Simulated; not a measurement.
## GaP: the band gap under zero-point and thermal motion

Wanted: the zero-point renormalisation and temperature dependence of the gap of GaP.

Calculated with an electronic-structure code; DFT LDA, scalar-relativistic, plane waves, PAW.

**Measured values to reproduce.**

For GaP, zinc blende (single-crystal wafer fragment in neon medium), “Phosphorous dimerization in GaP at high pressure” (2017, arxiv:1709.06667) gives, by single-crystal XRD in diamond anvil cell: bulk modulus (zero-pressure bulk modulus, 3rd-order Birch-Murnaghan fit with K' …) 87.5 ± 0.6 GPa [Equation-of-state fit to 14 points with K' fixed at the literature value 4.5].

“Temperature dependence of the optical phonon reflection band in GaP” (2021, arxiv:2105.06662) quotes from earlier work for GaP, zinc blende (literature value (Ref. 21), 300 K): Raman mode (TO at Gamma) 367.3 cm⁻¹; infrared mode (TO at Gamma) 366.3 ± 0.3 cm⁻¹.

## 1. The starting structure

The structure is cubic, space group F-43m (No. 216). The conventional cell has a = 5.451 Å, b = 5.451 Å, c = 5.451 Å, α = 90.00°, β = 90.00°, γ = 90.00°. Nearest to Ga lie 4 P at 2.36 Å. Nearest to P lie 4 Ga at 2.36 Å. Farther neighbours are not listed.

Structure file:

```cif
data_structure
_symmetry_space_group_name_H-M 'P 1'
_symmetry_Int_Tables_number 1
_cell_length_a 3.8541
_cell_length_b 3.8541
_cell_length_c 3.8541
_cell_angle_alpha 60.000
_cell_angle_beta 60.000
_cell_angle_gamma 60.000
_cell_volume 40.48
loop_
_atom_site_label
_atom_site_type_symbol
_atom_site_fract_x
_atom_site_fract_y
_atom_site_fract_z
_atom_site_occupancy
Ga1 Ga 0.00000 0.00000 0.00000 1
P2 P 0.75000 0.75000 0.75000 1
```

## 2. Run at the given cell

The cell keeps its given size, so that the results do not carry the functional's error in volume. Symmetry or small forces leave the ions in place.

Contents of input.yaml:

```yaml
crystal:
  lattice:
    - [0.0, 2.72525, 2.72525]
    - [2.72525, 0.0, 2.72525]
    - [2.72525, 2.72525, 0.0]
  atoms:
    - { symbol: Ga, position: [0.0, 0.0, 0.0] }
    - { symbol: P, position: [0.75, 0.75, 0.75] }
kpoints:
  mp_grid: { grid: [8, 8, 8] }
hamiltonian:
  xc: lda
scf:
  occupations: { method: gaussian, width: 0.02 }
output:
  forces: true
  stress: true
  eigenvalues: true
  populations: true
```

On the command line:

```sh
$ dft run input.yaml --threads 4 --pin off --max-ram 16384MiB --backend cpu --events-out ev --progress --plain --runs-dir out
```

Numbers of over 12 decimals in the logs are rounded to 6 here.

Log:

```text
Engine: dft, aarch64-unknown-linux-gnu
Pseudopotentials: kind: paw
Pseudopotential: Ga, paw, valence charge 13, recommended cutoff 420 eV (normal), Ga.paw
Pseudopotential: P, paw, valence charge 5, recommended cutoff 420 eV (normal), P.paw
Functional definition: SPW92
  exchange = slater_x
  correlation = pw_c
Crystal: 2 atoms, lattice volume = 40.481 Å³
Basis set: ecut = 420 eV, 749 PW (Γ)
Bands: 13, of which v1, the nominal top of the filled ones, is band 9 counted from 1 (8 counted from 0)
Symmetry: 24 space group operations
Space group: F-43m (ITA 216), of the structure as read, at distance tolerance 3.4e-5 Å
k-points: 29 of 512 (time reversal used)
Non-local potential: Ga, projectors of the file, l = 0: 2, l = 1: 2, l = 2: 3, l = 3: 1
Non-local potential: P, projectors of the file, l = 0: 2, l = 1: 2, l = 2: 2
PAW form: soft (Blöchl's): semilocal exchange-correlation on the pseudo side does not see the compensation charge
PAW frozen core: Ga, regenerated for the run's functional, and the local potential with it (the file was generated under x = pbe(κ = 0.804, μ = 0.219515), c = pbe(β = 0.066725))
PAW frozen core: P, regenerated for the run's functional, and the local potential with it (the file was generated under x = pbe(κ = 0.804, μ = 0.219515), c = pbe(β = 0.066725))
PAW one-centre angular grid: Ga, 590 points (default); XC on 64 Gauss nodes
PAW one-centre angular grid: P, 110 points (default); XC on 64 Gauss nodes
Initial density: superposition of atomic densities (neutral atoms: chi_scale 0, normalization atom), corrected by the library's trained network
Initial wavefunctions: pseudopotential atomic-orbital guess
Functional: x = slater, c = lda
SCF iter   1: F=—  HF=-4433.760307 eV  |F-HF|=—  |Δ(HF+E_count)|=         —  Δρ=6.34e-3  dr2=1.69e-2  ethr=1.77e-3  ⟨swp⟩=6.5  Hψ=2583  notcnv=0
preconditioner: auto → none  [insulator: Δε(μ)=1.434 eV  Ē_g=15.500 eV  σ=0.020 eV  W_gap=1.00  n_scr=14 (ndim 8)  ℏωp=24.8 eV  f_vac=0.011  D(μ)=0.00/eV (n_scr^D=0)  ε∞_Penn≈3.6]
SCF iter   2: F=—  HF=-4433.754556 eV  |F-HF|=—  |Δ(HF+E_count)|=   5.75e-3  Δρ=3.07e-3  dr2=1.70e-3  ethr=9.37e-5  ⟨swp⟩=3.0  Hψ=838  notcnv=0
SCF iter   3: F=—  HF=-4433.754112 eV  |F-HF|=—  |Δ(HF+E_count)|=   4.44e-4  Δρ=9.91e-4  dr2=3.00e-4  ethr=9.45e-6  ⟨swp⟩=2.0  Hψ=754  notcnv=0
SCF iter   4: F=—  HF=-4433.754007 eV  |F-HF|=—  |Δ(HF+E_count)|=   1.05e-4  Δρ=3.69e-4  dr2=2.51e-5  ethr=1.67e-6  ⟨swp⟩=2.0  Hψ=719  notcnv=0
SCF iter   5: F=—  HF=-4433.754006 eV  |F-HF|=—  |Δ(HF+E_count)|=   6.91e-7  Δρ=1.97e-5  dr2=1.02e-7  ethr=1.40e-7  ⟨swp⟩=2.9  Hψ=645  notcnv=0
SCF iter   6: F=-4433.754006 eV  HF=-4433.754006 eV  |F-HF|=6.78e-9  |Δ(HF+E_count)|=   1.40e-8  Δρ=4.08e-6  dr2=8.65e-9  ethr=5.56e-10  ⟨swp⟩=6.8  Hψ=1874  notcnv=0
SCF 1 converged in 6 iterations: F = -4433.754006 eV  dr2 = 8.65e-9
  greatest PAW one-centre occupation: 0.994 electrons in one spin orbital (limit 2), on the Ga atom at site 0 (counted from 0), in its partial waves of l = 2
SCF converged after 6 iterations
Free energy (F): -4433.754006 eV
Harris-Foulkes:  -4433.754006 eV  (|F-HF|=6.78e-9)
Internal energy: -4433.754006 eV  (E = F + TS)
E sigma→0 (E₀):  -4433.754006 eV
Fermi energy:    7.586280 eV
--- Per-component energies (eV) ---
  E_band       = -64.447144
  E_kinetic    = 186.636813
  E_local      = -2205.927931  (includes V_loc(G=0)·N_el)
  E_nonlocal   = 462.001046
  E_hartree    = 1017.402452
  E_xc         = -130.095698
  E_vxc        = -119.630195  (∫ρ·V_xc dr)
  E_paw        = -2452.971459  (= ΣΔE_a)
  E_vpaw       = -422.334479  (= ΣTr[D̂ρ^β])
  E_aug_tail   = -0.000116  (compensation charges beyond the density's cutoff)
  E_ewald      = -1312.644944
  E_core_change = 1.845831  (= ΣΔE_core)
  E_smearing   = -0.000000  (= −TS)
  E_closure    = -0.000000  (closes the sum)
  Σ components = -4433.754006   (vs F -4433.754006, Δ=0.00e0)
--- Forces (eV/Å), atoms counted from 1 ---
  atom   1  Ga    -0.00000000     0.00000000    -0.00000000
  atom   2  P      0.00000000    -0.00000000     0.00000000
  max |Σ_I F_I| component: 1.11e-16 eV/Å
--- Stress (GPa, compression-positive) ---
       -2.749155      -0.000000      -0.000000
        0.000000      -2.749155       0.000000
       -0.000000       0.000000      -2.749155
  P = ⅓ Tr σ = -2.7492 GPa (-27.492 kbar)
--- Band table (eV; the first three rows and the last of 29) ---
  k-point 0: bands = [... 5 lower, -5.6784, 6.8411, 6.8411, 6.8411, 8.4498, 10.6273, 10.6273, 10.6273]
  k-point 1: bands = [... 5 lower, -5.4762, 5.1631, 6.6069, 6.6069, 9.1204, 10.9795, 10.9795, 11.1779]
  k-point 2: bands = [... 5 lower, -4.9014, 2.9037, 6.1692, 6.1692, 8.8286, 11.4879, 11.4879, 13.0179]
  k-point 28: bands = [... 5 lower, -2.5836, 0.1961, 3.2200, 3.3672, 11.4297, 11.6027, 12.7992, 12.8416]
--- Löwdin populations: 2 sites ---
  site symbol       q [e]
     0     Ga     12.9939
     1      P      4.9563
  spilling = 0.002765 (of n_electrons = 18.000000)
```

It took 0.64 s on 4 threads of Arm Neoverse V2, shared host; peak memory 0.31 GiB; 1.9 s of CPU time.

The column dr2 measures how far the density is from self-consistency, as an energy; F and HF (Harris–Foulkes) agree once it is small.

Numbers from this step:

| Quantity | Value |
| --- | --- |
| free energy | -4433.7540 eV |
| pressure | -2.749 GPa |
| energy per atom | -2216.8770 eV |
| volume per atom | 20.24 Å³/atom |
| VBM k | 0, 0, 0 |
| CBM k | 0, 0.375, 0.375 |
| gap on the ground-state mesh | 1.491 eV |
| direct gap on the ground-state mesh | 1.609 eV |

At this level the gap is 1.49 eV on the k-mesh of the self-consistent run, which can miss the band edges.

## 3. Curvature at the band edges

The curvature is taken from levels at small steps around each extremum, in 13 directions and at two step lengths.

input.yaml, the sections that differ from step 2:

```yaml
scf:
  occupations: { method: gaussian, width: 0.01 }
  n_extra_bands: 8
output:
  eigenvalues: true
  eigenstates:
    kpoints:
      - [0.0, 0.426608487, 0.426608487]
      - [0.0, 0.430078383, 0.430078383]
      - [0.003469896, 0.426608487, 0.430078383]
      - [0.003469896, 0.430078383, 0.426608487]
      - [0.002453587, 0.429062074, 0.431515661]
      - [-0.002453587, 0.429062074, 0.426608487]
      - [0.002453587, 0.431515661, 0.429062074]
      - [-0.002453587, 0.426608487, 0.429062074]
      [... 204 more points cut here ...]
checkpoint:
  read: start.run
  write: ck
  compress: false
  write_wavefunctions: false
  write_every: 100000
# crystal, kpoints, hamiltonian: as in step 2
```

Log:

```text
[...]
Crystal: 2 atoms, lattice volume = 40.481 Å³
Basis set: ecut = 420 eV, 749 PW (Γ)
Bands: 17, of which v1, the nominal top of the filled ones, is band 9 counted from 1 (8 counted from 0)
Symmetry: 24 space group operations
[...]
k-points: 29 of 512 (time reversal used)
[...]
Stability of the state it starts from, as read at its close in the unpolarized treatment: not read negative (Ritz values of 1 − χ₀K, real part plus size of imaginary part, from 1.0 to 1.8, by its mixing steps under the symmetry group of the SCF that read it)
[...]
iter 1 solved again at ethr=2.68e-6 eV; its pass at ethr=3.10e-3 eV (dr2=4.82e-4 eV) is discarded
SCF iter   1: F=—  HF=-4433.754011 eV  |F-HF|=—  |Δ(HF+E_count)|=         —  Δρ=3.97e-6  dr2=7.84e-9  ethr=2.68e-6  ⟨swp⟩=3.1  Hψ=4614  notcnv=0
eigensolver tolerance schedule: the retry pair's looser diagonalisation over-reported the residual by 61399.27 of it (diagonalisation noise at an unbounded share of the residual, at the tolerance the schedule requests for it); recorded, not acted on — ethr = c·dr2/N_el stays at c = 1.0e-1
[...]
SCF iter   2: F=—  HF=-4433.754006 eV  |F-HF|=—  |Δ(HF+E_count)|=   4.41e-6  Δρ=1.60e-6  dr2=6.46e-10  ethr=4.36e-11  ⟨swp⟩=5.3  Hψ=1749  notcnv=0
SCF iter   3: F=-4433.754006 eV  HF=-4433.754006 eV  |F-HF|=5.00e-11  |Δ(HF+E_count)|=  1.68e-10  Δρ=8.42e-7  dr2=1.50e-10  ethr=3.59e-12  ⟨swp⟩=1.1  Hψ=1348  notcnv=0
SCF 1 converged in 3 iterations: F = -4433.754006 eV  dr2 = 1.50e-10
[...]
NSCF: frozen V_eff on 212 k-points
SCF converged after 3 iterations
Free energy (F): -4433.754006 eV
[...]
Internal energy: -4433.754006 eV  (E = F + TS)
E sigma→0 (E₀):  -4433.754006 eV
Fermi energy:    7.586360 eV
[...]
--- Band table (eV; the first three rows and the last of 29) ---
  k-point 0: bands = [... 5 lower, -5.6783, 6.8411, 6.8411, 6.8411, 8.4498, 10.6273, 10.6273, 10.6273, ... 4 higher]
  k-point 1: bands = [... 5 lower, -5.4762, 5.1631, 6.6069, 6.6069, 9.1204, 10.9795, 10.9795, 11.1779, ... 4 higher]
  k-point 2: bands = [... 5 lower, -4.9014, 2.9037, 6.1692, 6.1692, 8.8286, 11.4878, 11.4878, 13.0179, ... 4 higher]
  k-point 28: bands = [... 5 lower, -2.5836, 0.1961, 3.2200, 3.3672, 11.4297, 11.6027, 12.7992, 12.8415, ... 4 higher]
```

Wall time 2.6 s (4 threads); peak memory 0.32 GiB.

This step gave:

```
gap                             : 1.438 eV
least direct gap at the extrema : 1.609 eV
```

Principal masses from central differences at 0.008 and 0.03 1/Å; none where several bands meet, where no mass tensor could be fitted or where the gap at the point is too small for a parabola. Band extrema:

```
      band     point  k1      k2      k3  valleys in the zone  degeneracy  E - E_VBM (eV)  direct gap there (eV)  m1 (m_e)  m2 (m_e)  m3 (m_e)  DOS mass of one valley (m_e)  conductivity mass (m_e)  non-parabolicity (1/eV)
conduction  Γ-X 0.85   0  0.4266  0.4266                    6           1           1.438                  4.056     0.224     0.224      1.06                         0.376                    0.304                        -
conduction         L   0       0    -0.5                    4           1             1.5                   2.63     0.129     0.129       1.8                          0.31                    0.186                        -
conduction         Γ   0       0       0                    1           1           1.609                  1.609     0.103     0.103     0.103                         0.103                    0.103                    0.088
   valence         Γ   0       0       0                    1           3               0                  1.609         -         -         -                             -                        -                        -
```

Cartesian directions of the cell. Directional masses, by row:

```
      band     point  branch from the edge  offset from the edge (eV)  m along 100 (m_e)  m along 010 (m_e)  m along 001 (m_e)  m along 110 (m_e)  m along 101 (m_e)  m along 011 (m_e)  m along 111 (m_e)
conduction  Γ-X 0.85                     1                          0               1.06              0.224              0.224              0.369              0.369              0.224              0.304
conduction         L                     1                          0              0.186              0.186              0.186              0.338              0.129              0.129              0.144
conduction         Γ                     1                          0              0.103              0.103              0.103              0.103              0.103              0.103              0.104
   valence         Γ                     1                          0              0.316              0.316              0.316               2.38               2.38               2.38              0.848
   valence         Γ                     2                          0              0.316              0.316              0.316              0.328              0.328              0.328              0.848
   valence         Γ                     3                          0             0.0933             0.0933             0.0933             0.0752             0.0752             0.0752             0.0716
```

Band alignment, in eV, zero at the valence-band maximum:

```
                     energy (eV)
conduction Γ-X 0.85         1.44
       conduction L         1.50
       conduction Γ         1.61
          valence Γ         0.00
          valence Γ         0.00
          valence Γ         0.00
```

The refined gap is 1.438 eV, 52 meV under the value on the ground-state mesh, which misses an extremum. The valence top is threefold here, which spin–orbit coupling would split.

## 4. Zone-centre phonons and dielectric response

The response to fields and displacements at Γ gives ε∞, the Born charges and the optical modes.

input.yaml, the sections that differ from step 3:

```yaml
scf:
  occupations: { method: fixed }
output:
  eigenvalues: true
phonons:
  method: dfpt
  dielectric: true
  rigid_motions: translations
# crystal, kpoints, hamiltonian: as in step 3
# checkpoint: removed
```

Log:

```text
[...]
Crystal: 2 atoms, lattice volume = 40.481 Å³
Basis set: ecut = 420 eV, 749 PW (Γ), exchange–correlation on 54×54×54 points (8 copies of the dense FFT grid, shifted against one another)
Bands: 13, of which v1, the nominal top of the filled ones, is band 9 counted from 1 (8 counted from 0)
Symmetry: 24 space group operations
k-points: 95 of 512 (irreducible under 4 space group operations, time reversal used)
[...]
SCF iter   1: F=—  HF=-4433.760230 eV  |F-HF|=—  |Δ(HF+E_count)|=         —  Δρ=6.36e-3  dr2=1.69e-2  ethr=1.77e-3  ⟨swp⟩=5.0  Hψ=6524  notcnv=0  defer=168
[...]
SCF iter   7: F=-4433.754007 eV  HF=-4433.754007 eV  |F-HF|=7.73e-11  |Δ(HF+E_count)|=   2.51e-9  Δρ=6.07e-7  dr2=9.04e-11  ethr=1.00e-12  ⟨swp⟩=10.5  Hψ=10239  notcnv=0
SCF 1 converged in 7 iterations: F = -4433.754007 eV  dr2 = 9.04e-11
[...]
DFPT response loops at Γ: preconditioner auto → none (the input reference at scf.mixing.eps_inf says where Resta's filter doesn't serve); β = 0.50; Broyden in place of MSR1
── the response to a field inside a basis, on 10×10×10 k-points: an SCF that follows is theirs, and a resumed run solves both again ──
Bands: 10, of which v1, the nominal top of the filled ones, is band 9 counted from 1 (8 counted from 0)
k-points: 110
[...]
Eigensolver: Dense (110 Hₖ)
SCF iter   1: F=—  HF=-4433.755923 eV  |F-HF|=—  |Δ(HF+E_count)|=         —  Δρ=1.62e-4  dr2=8.47e-6  ethr=1.00e-1
[...]
SCF iter   4: F=-4433.755920 eV  HF=-4433.755920 eV  |F-HF|=5.17e-9  |Δ(HF+E_count)|=   1.07e-8  Δρ=3.15e-6  dr2=2.85e-9  ethr=4.46e-10
SCF 1 converged in 4 iterations: F = -4433.755920 eV  dr2 = 2.85e-9
[...]
WARN: field response: ε∞ stands inside a basis, on 10×10×10 points; the force constants stand on the 8×8×8 k-mesh, whose period is 10.47 times the interband length at k = (0.0000, 0.0000, 0.0000), direct gap 1.609 eV, under 14: take them and everything formed from them as unconverged, and compare with a denser kpoints.mp_grid
SCF converged after 7 iterations
Free energy (F): -4433.754007 eV
[...]
Internal energy: -4433.754007 eV  (E = F + TS)
E sigma→0 (E₀):  -4433.754007 eV
Fermi energy:    6.841119 eV
[...]
--- Band table (eV; the first three rows and the last of 95) ---
  k-point 0: bands = [... 5 lower, -5.6783, 6.8411, 6.8411, 6.8411, 8.4498, 10.6273, 10.6273, 10.6273]
  k-point 1: bands = [... 5 lower, -5.4762, 5.1631, 6.6070, 6.6070, 9.1204, 10.9795, 10.9795, 11.1779]
  k-point 2: bands = [... 5 lower, -4.9014, 2.9037, 6.1692, 6.1692, 8.8286, 11.4878, 11.4878, 13.0179]
  k-point 94: bands = [... 5 lower, -2.5836, 0.1961, 3.2200, 3.3672, 11.4297, 11.6027, 12.7992, 12.8415]
--- Phonons (Γ-DFPT): 2 representative perturbations + reference, on 95 of 512 k-points (Σ response iterations 7) ---
  k mesh reduced under 4 symmetry operations, with k and −k counted as one. Each operation leaves every solved perturbation unchanged. A smaller set is not considered because the run solves the response to a homogeneous field
  ASR residual: 3.556e-4 → 0.000e0 eV/Å²; symmetrization residual: 3.601e-6 eV/Å²
  ASR residual per site (eV/Å²): 1.03e-4 3.56e-4
  Γ frequencies (cm⁻¹): 0.00 0.00 0.00 350.50 350.50 350.50
  ε∞ (high-frequency dielectric tensor):
       10.917362     0.000000    -0.000000
        0.000000    10.917362     0.000000
       -0.000000     0.000000    10.917362
  ε⁰ (static dielectric tensor: ions relaxed, cell fixed):
       12.954892     0.000000    -0.000000
        0.000000    12.954892     0.000000
       -0.000000     0.000000    12.954892
  ε⁰ − ε∞ (ionic part):
        2.037530     0.000000     0.000000
        0.000000     2.037530     0.000000
        0.000000     0.000000     2.037530
  softest optical mode at Γ: 350.50 cm⁻¹; the repairs (sum rule, projections) moved no ω² at Γ by more than (1.82 cm⁻¹)²
  Born effective charges Z* (e; rows j = field, columns β = displacement):
    site 0:
         2.10154   -0.00000    0.00000
         0.00000    2.10154    0.00000
         0.00000    0.00000    2.10154
    site 1:
        -2.10154    0.00000   -0.00000
        -0.00000   -2.10154   -0.00000
        -0.00000   -0.00000   -2.10154
  Z* charge neutrality: 1.229e-4 e pre-enforcement
  solved inside a basis spanned on kpoints, on 10×10×10 k-points transformed towards the longest dipole: ε∞ is read to err by 3.0e-2, Z* by 1.4e-2 e (field_mesh: kpoints solves on kpoints); Z* is corrected for what the basis lacks
  optical modes at Γ without the LO–TO term, one row a degenerate level:
      ω (cm⁻¹)  modes    IR ((D/Å)²/amu)
        350.50      3            14.2529
  optical modes at Γ + LO–TO along q̂ = [1.0000, 0.0000, 0.0000]:
      ω (cm⁻¹)  modes    IR ((D/Å)²/amu)
        350.50      2             9.5019
        381.81      1             4.7510
  optical modes at Γ + LO–TO along q̂ = [0.0000, 1.0000, 0.0000]:
      ω (cm⁻¹)  modes    IR ((D/Å)²/amu)
        350.50      2             9.5019
        381.81      1             4.7510
  optical modes at Γ + LO–TO along q̂ = [0.0000, 0.0000, 1.0000]:
      ω (cm⁻¹)  modes    IR ((D/Å)²/amu)
        350.50      2             9.5019
        381.81      1             4.7510
```

Run time: 12 s. Hardware: 4 threads; peak memory 0.52 GiB; 43 s of CPU time.

This step gave:

```yaml
cbm_k: 0.375, 0, 0.375
gamma_frequencies: 0, 0, 0, 350.5, 350.5, 350.5 cm⁻¹ (negative: imaginary), no LO-TO term
point_group: -43m
```

ε∞:

```
10.92  0.00  0.00
 0.00 10.92  0.00
 0.00  0.00 10.92
```

ε₀ (ions relaxed, fixed cell):

```
12.95  0.00  0.00
 0.00 12.95  0.00
 0.00  0.00 12.95
```

Born charge (rows field, columns displacement) (e), principal values of the symmetric part by kind of site:

```
atom  atoms with these values    low  middle   high   mean
 Ga1                        1   2.10    2.10   2.10   2.10
  P2                        1  -2.10   -2.10  -2.10  -2.10
```

In full for Ga1:

```
2.10 0.00 0.00
0.00 2.10 0.00
0.00 0.00 2.10
```

Transverse modes. Infrared lines, with heights relative to the strongest:

```
position (cm⁻¹)  label  IR intensity ((D/A)^2/amu), degenerate modes summed, relative
            350     T2                                                            100
```

No LO-TO term; unit eigenvectors of the mass-weighted matrix. Modes at Γ, with each element's share of the kinetic energy:

```
mode  frequency (cm⁻¹)  symmetry  Ga %  P %
   1               0.0        T2    69   31
   2               0.0        T2    69   31
   3               0.0        T2    69   31
   4             350.5        T2    31   69
   5             350.5        T2    31   69
   6             350.5        T2    31   69
```

Displacements in mode 5 (350.5 cm⁻¹), the largest set to 1:
```
Ga1  0.00  0.00 -0.44
P2   0.00  0.00  1.00
```

The ions raise the dielectric constant from 10.9 to 13.0, as means over the axes. At Γ itself the modes leave out the LO-TO term; with it the longitudinal polar modes lie above their transverse partners. The program warns that the force constants are not converged on this k-mesh, which bears on the modes and on the static constant.

[end of part 1 of 5]

[Launcher and loader lines and one remark on files are left out of these logs.]

[Logs are printed without paths, hosts, clocks, repeated set-up lines and the standing remarks that a program may print on its own settings, such as how far it seeks lower states.]

[Hosts, paths, dates, database ids (printed as entryN), source tags and the programs' standing remarks are cut or masked in the printed files.]
